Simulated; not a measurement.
# Static dielectric constant and longitudinal phonon frequencies of Zn₂SeS normal to the c axis

An infrared reflectivity spectrum of a polar semiconductor shows bands of high reflection, and their edges are set by the transverse and longitudinal phonon frequencies. The same phonons raise the static dielectric constant, which governs how charged defects are screened. For an ordered crystal of Zn₂SeS (space group P-4m2), two transverse modes carry the infrared strength along a direction normal to c. What static constant and which longitudinal frequencies follow from them, and how wrong is it to treat each mode by itself?

All material data are computed. The starting structure came from the Materials Project and need not be the stable polymorph.

| quantity | symbol | value | unit | origin |
| --- | --- | --- | --- | --- |
| volume of the primitive cell | Ω | 81.406 | Å³ | computed [1] |
| electronic dielectric constant along this axis | ε_∞ | 6.713 | – | computed [1] |
| transverse frequency of polar mode 1 | ω_1 | 224.8 | cm⁻¹ | computed [1] |
| oscillator strength of mode 1, the squared mode charge (Σ Z* e/√M)² | S_1 | 0.1326 | e²/u | computed [1] |
| transverse frequency of polar mode 2 | ω_2 | 295.3 | cm⁻¹ | computed [1] |
| oscillator strength of mode 2, the squared mode charge (Σ Z* e/√M)² | S_2 | 0.1664 | e²/u | computed [1] |

[1] Computed: unnamed code, DFT PBEsol+D4, scalar-relativistic, plane waves, PAW.

Constants: e = 1.6022×10⁻¹⁹ C; u = 1.6605×10⁻²⁷ kg; e^2/4πε_0 = 14.4 eV Å; c = 2.9979×10⁸ m/s.

The runs behind the computed values (settings):

| task | program | k mesh | cutoff | occupations | volume an atom (Å³) | gap on the mesh (eV) |
| --- | --- | --- | --- | --- | --- | --- |
| phonons by linear response | unnamed code | 8×8×6 | 420 eV | fixed | 20.351 | 1.62 |

In the formulas Ω without an index is the cell volume, and Ω₁ and Ω₂ are ionic plasma frequencies.

## A student's solution, containing a mistake

Each mode adds Ω_j²/ω_j² to the dielectric constant, with Ω_j² = K S_j/Ω and K = e²/(ε₀ u Å³ (2πc)²). Therefore

K = 14.400 × 1.6022×10⁻¹⁹ / (1.6605×10⁻²⁷ × 10⁻²⁰) / (2π × 2.9979×10¹⁰)² = 3.9160×10⁶ cm⁻² Å³ u/e²

The ionic part is K (S₁/ω₁² + S₂/ω₂²)/Ω ≈ 0.2, so ε(0) ≈ 6.9. The stronger mode is raised by only Ω₂²/(2ω₂ε∞) ≈ 2 cm⁻¹. The ions hardly matter, and each mode can be treated alone.

*The tutor's comments follow.*

## The missing 4π in the Coulomb constant

The law for K contains e²/ε₀, but the number inserted, 14.400 eV Å, is e²/4πε₀. The two differ by 4π, so every ionic contribution is some twelve times too small.

A check of units cannot find this, because 4π has none. The Lyddane-Sachs-Teller relation cannot find it either, since it holds for any value of K. The size of the answer should have raised the doubt: zinc chalcogenides are distinctly polar, and their transverse and longitudinal frequencies lie tens of cm⁻¹ apart, not two.

## Two oscillators in one field

For small displacements, without damping and with the cell held fixed, the normal coordinate Q of a polar mode obeys

Q̈ = −ω_j² Q + p_j E

Here E is the macroscopic field and p_j the mode charge, the sum of Born charges times eigenvector components over √M. The mode adds p_j Q/Ω to the polarisation. Solving for Q at frequency ω and adding the electronic response gives

ε(ω) = ε∞ + Ω₁²/(ω₁² − ω²) + Ω₂²/(ω₂² − ω²)

Ω_j² = S_j e²/(ε₀ Ω u)

The static constant is ε(0). A longitudinal wave has D = 0 with E ≠ 0, so its frequencies are the zeros of ε(ω). Between the two poles ε rises from −∞ to +∞, and above the second it rises from −∞ to ε∞. One zero therefore lies above each transverse frequency, the first of them below the second pole.

Keeping only one oscillator gives the isolated-mode formula

ω_L² = ω_j² + Ω_j²/ε∞

With both kept, ε(ω) = 0 is a quadratic equation in ω². Its roots have the sum σ and the product Π:

σ = ω₁² + ω₂² + (Ω₁² + Ω₂²)/ε∞

Π = ω₁² ω₂² ε(0)/ε∞

The second line is the generalised Lyddane-Sachs-Teller relation. The first shows that the squares of the two isolated-mode frequencies have the same sum as the squares of the true ones. Their errors in ω² are therefore equal and opposite: the shared field pushes the two longitudinal modes apart.

## The static constant

With the factor restored, eV converted to J and Å² to 10⁻²⁰ m²,

K = 4π × 14.400 × 1.6022×10⁻¹⁹ / (1.6605×10⁻²⁷ × 10⁻²⁰) / (2π × 2.9979×10¹⁰)² = 4.9210×10⁷ cm⁻² Å³ u/e²

Ω₁² = 4.9210×10⁷ × 0.1326 / 81.406 = 80160 cm⁻²

Ω₂² = 4.9210×10⁷ × 0.1664 / 81.406 = 1.006×10⁵ cm⁻²

ε(0) = 6.713 + 80160/224.8² + 1.006×10⁵/295.3² = 6.713 + 1.586 + 1.154 = 9.453

The weaker oscillator contributes more, because its frequency is lower.

## The longitudinal frequencies

The stronger mode taken alone gives

ω_L2(alone) = √(295.3² + 1.006×10⁵/6.713) = 319.7 cm⁻¹

For the coupled pair,

σ = 224.8² + 295.3² + (80160 + 1.006×10⁵)/6.713 = 1.6466×10⁵ cm⁻²

Π = 224.8² × 295.3² × 9.453/6.713 = 6.2054×10⁹ cm⁻⁴

√(σ² − 4Π) = 47870 cm⁻²

ω_L1 = √[(1.6466×10⁵ − 47870)/2] = 241.7 cm⁻¹

ω_L2 = √[(1.6466×10⁵ + 47870)/2] = 326.0 cm⁻¹

Putting the roots back into the product relation tests the solution of the quadratic:

6.713 × (241.7/224.8 × 326.0/295.3)² = 9.458

This agrees with ε(0) within the rounding of the frequencies.

## What the comparison tests

| quantity | estimate | reference | unit | estimate less reference |
| --- | --- | --- | --- | --- |
| strongest mode taken alone, against the diagonalisation of the dynamical matrix with the macroscopic field (longitudinal mode next above it) | 319.7 | 326.0 (a) | cm⁻¹ | −6.3 (−1.9 %) |
| highest zero of ε(ω), against the diagonalisation of the dynamical matrix with the macroscopic field | 326.0 | 326.0 (a) | cm⁻¹ | 0 (+0.0 %) |
| static dielectric constant, against the relaxed-ion tensor of the same run | 9.453 | 9.452 (a) | – | +0.0010 (+0.0 %) |

(a) Full calculation, as in [1].

The reference is the program's own calculation from the same forces and charges. The agreement of the highest zero and of ε(0) confirms units and bookkeeping, including the 4π; it says nothing about how well the functional describes a real crystal.

Symmetry allows a third mode polarised along this direction. The full calculation finds it with practically no oscillator strength, so leaving it out does no harm.

The isolated-mode estimate for the upper frequency is 6.3 cm⁻¹ too low, and the derivation shows why. The terms Ω_j²/ε∞, about 1.2×10⁴ and 1.5×10⁴ cm⁻², are not small against the spacing of the squared transverse frequencies, about 3.7×10⁴ cm⁻². Since the errors in ω² are equal and opposite, the lower mode taken alone comes out too high, by roughly 6.3 × 326.0/241.7 ≈ 8 cm⁻¹. Treating each mode by itself thus costs about 2 % for the upper mode and 3 % for the lower.

In this model ε is negative, and reflection total, from 224.8 to 241.7 cm⁻¹ and from 295.3 to 326.0 cm⁻¹. Damping would round both bands.

## The input that limits the accuracy

For the static constant it is ε∞, which enters ε(0) one to one. Semilocal functionals tend to make the gap too small and ε∞ too large. If ε∞ were 10 % too large, then with the other inputs fixed ε(0) would be too large by roughly 0.6. The k mesh matters far less: the field response was computed on a denser mesh than the one listed above, and the run puts the remaining uncertainty of ε∞ at only a few hundredths.

The transverse frequencies matter less for ε(0): each ionic term scales as 1/ω_j², so a 3 % error in ω₁ changes the result by only about 0.1.

For the longitudinal frequencies the two doubts are comparable. The added terms scale as 1/ε∞, and lowering ε∞ by 10 % raises the upper frequency by about 4 cm⁻¹. An error of 2 % in both transverse frequencies shifts it by about 5 cm⁻¹.

A low-frequency measurement on a free crystal would also include piezoelectric shear, which this symmetry allows for a field normal to c and which adds to the clamped value.

Measured cost of this study's runs, whether or not they are used above (PBEsol+D4, Zn2SeS, 4 atoms, k-mesh 8×8×6, cutoff 420 eV), all on 2 threads of AMD EPYC 9R45 (Zen 5), shared host:

| run | runs | wall time |
| --- | --- | --- |
| cell relaxation | 2 | 5.5 to 13 s each |
| DFPT phonons | 1 | 1.9 min |
